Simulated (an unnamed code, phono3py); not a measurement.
## CdF2: kappa at 300 K against mesh points along each axis, fitted and tested on a withheld row

System: CdF2, 1 Cd and 2 F in the cell, space group Fm-3m. Cell as run: a = 3.746, b = 3.746, c = 3.746 Å, angles 60.0, 60.0, 60.0°, 3 atoms. From the study “CdF2 (Fm-3m): solver, mesh and scattering choices in phono3py”.

Method: DFT LDA, scalar-relativistic, plane waves, PAW (phono3py 4.10.0). The last step of the mesh series (23 to 29) moves κ at 300 K by +1.3 %, while the coarsest mesh gives 72 % of the densest value. A measured thermal conductivity near room temperature is 4.3 W/m/K (arXiv:1611.05481); the calculated 4.91 W/m/K differs by +14 %. The relaxed cell is 5 % smaller in volume than the database cell, which stiffens most phonons and usually raises κ; no run here tested that. Four-phonon, defect and boundary scattering, which are left out, would lower the calculated value; thermal expansion is left out too.

Computed values, one withheld:

| mesh points along each axis | kappa at 300 K (W/m/K) |
| --- | --- |
| 5 | 3.659 |
| 7 | 4.191 |
| 11 | 4.667 |
| 15 | 4.842 |
| 19 | ? |
| 23 | 4.991 |
| 29 | 5.054 |

**Question.** Choose a law, fit it, and give the withheld kappa at 300 K (mesh points along each axis = 19).

**Law.** Long-wave acoustic modes are sampled better as the mesh grows, and once it is fine enough the error, of either sign, shrinks roughly as 1/N, with N the points along one axis; the coarsest meshes are left out. In symbols, κ = c0 + c1 (10/N), with kappa at 300 K in W/m/K.

**Fit.** Least squares on 4 rows: the means are 0.588842 for 10/N and 4.8885 for the value; the sums about the means are Sxx = 0.191893 and Sxy = -0.130729. So c1 = Sxy/Sxx = -0.68126 and c0 = 4.8885 − c1 × 0.588842 = 5.28966.

| mesh points along each axis | 10/N | computed | fit | computed − fit |
| --- | --- | --- | --- | --- |
| 11 | 0.90909 | 4.667 | 4.6703 | -0.0033 |
| 15 | 0.66667 | 4.842 | 4.8355 | 0.0065 |
| 23 | 0.43478 | 4.991 | 4.9935 | -0.0025 |
| 29 | 0.34483 | 5.054 | 5.0547 | -0.0007 |

The intercept, 5.29 W/(m K), estimates κ on an infinitely fine mesh; it is a rough extrapolation, since κ also wobbles from mesh to mesh.

**Prediction.** At mesh points along each axis = 19, 10/N = 0.52632, so the law predicts 4.9311 W/m/K. The computed value is 4.927 W/m/K, 0.0041 below the prediction (0.1 % of it). The row lies between fitted rows, so this is an interpolation. The miss is about equal to the rms residual of the fit, 0.0039.

Measured cost of this study's runs, whether or not they are used above (LDA, CdF2), all on 16 threads of Arm Neoverse N1, shared host:

| program | run | atoms | k-mesh | cutoff | q-mesh | supercell | third-order supercell | dense mesh | runs | wall time |
| --- | --- | --- | --- | --- | --- | --- | --- | --- | --- | --- |
| unnamed code | SCF | 3 | 6×6×6 | 420 eV | – | – | – | – | 1 | 0.48 s |
| unnamed code | cell relaxation | 3 | 8×8×8 | 420 eV | – | – | – | – | 1 | 2.4 s |
| unnamed code | cell relaxation | 3 | 9×9×9 | 420 eV | – | – | – | – | 1 | 1.4 s |
| unnamed code | finite-displacement phonons and thermal conductivity | 3 in the unit cell | 6×6×6 | 420 eV | 6×6×6 | – | 3×3×3 | 21×21×21 | 1 | 34 min |
| phono3py | three-phonon scattering from given force constants | 3 in the unit cell | – | – | – | 6×6×6 | 3×3×3 | 21×21×21 | 2 | 2.5 to 2.6 min each |
| phono3py | three-phonon scattering from given force constants | 3 in the unit cell | – | – | – | 6×6×6 | 3×3×3 | 15×15×15 | 1 | 28 s |
| phono3py | three-phonon scattering from given force constants | 3 in the unit cell | – | – | – | 6×6×6 | 3×3×3 | 19×19×19 | 1 | 91 s |
| phono3py | three-phonon scattering from given force constants | 3 in the unit cell | – | – | – | 6×6×6 | 3×3×3 | 23×23×23 | 1 | 4.4 min |
| phono3py | three-phonon scattering from given force constants | 3 in the unit cell | – | – | – | 6×6×6 | 3×3×3 | 29×29×29 | 1 | 17 min |

[Hosts, paths, dates, database ids (printed as entryN), source tags and the programs' standing remarks are cut or masked in the printed files.]

[A step with changed settings may run another functional than the one named; its input shows which.]
